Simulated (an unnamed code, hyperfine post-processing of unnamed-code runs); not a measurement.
# A contact shift by hand: 73Ge in Li2EuGeS4

A spin-polarised calculation (DFT, PBEsol+U, plane-wave PAW, default files (PAW set soft_2), collinear spin, scalar-relativistic; the unnamed code) with all Eu moments parallel (S = 3.5 each) puts a spin density ρ↑ − ρ↓ of 0.3389 e/Å³, counted along the moments, at one Ge nucleus (6 Eu through links of 90° (4) and 121° (4)). Take g = 2, spin-only moments and Θ = 0 K (a pure Curie law); γ/2π of 73Ge is -1.4897 MHz/T.

**Task.** Find the contact field, the hyperfine constant and the contact shift at 320 K and 400 K, supposing that the crystal is a paramagnet with these local moments at both.

1. A spin density ρ_s carries a moment density μB ρ_s, and the contact field is B_c = (2μ₀/3) μB ρ_s. For 1 e/Å³ that is 7.769 T, so B_c = 2.633 T.

2. With H = A S·I summed over the ions, A = γB_c/(2πS) = -1.4897 × 2.633 / 3.5 = -1.12 MHz.

3. In a field B0 the paramagnet reaches only a fraction of saturation, M/M_sat = g μB (S + 1) B0 / [3 k_B (T − Θ)]. At 320 K this is 6.2973e-03 per tesla, or 5.92 % at 9.4 T.

4. The shift is that fraction of B_c over B0, so B0 drops out: δ = 2.633 × 6.2973e-03 × 10⁶ = 16600 ppm at 320 K.

5. At 400 K it scales by (320 − Θ)/(400 − Θ) = 0.800, to 13300 ppm.

6. The sign says that the spin at the nucleus is parallel to the Eu moments, as where half-filled orbitals delocalise onto the site. Over this level and the 2 others of the session's ladder with the same moment and an open gap (any hybrids aside), the field runs from 2.56 to 19.2 T. Orbital and pseudocontact parts are not included.

Run time: 85 s on 4 threads of Arm Neoverse V2, shared host (unnamed code, SCF and fields at the nuclei, PBEsol+U, spin-polarised, Li2EuGeS4, 16 atoms, k-mesh 5×5×5, cutoff 420 eV).

[Hosts, paths, dates, database ids (printed as entryN), source tags and the programs' standing remarks are cut or masked in the printed files.]
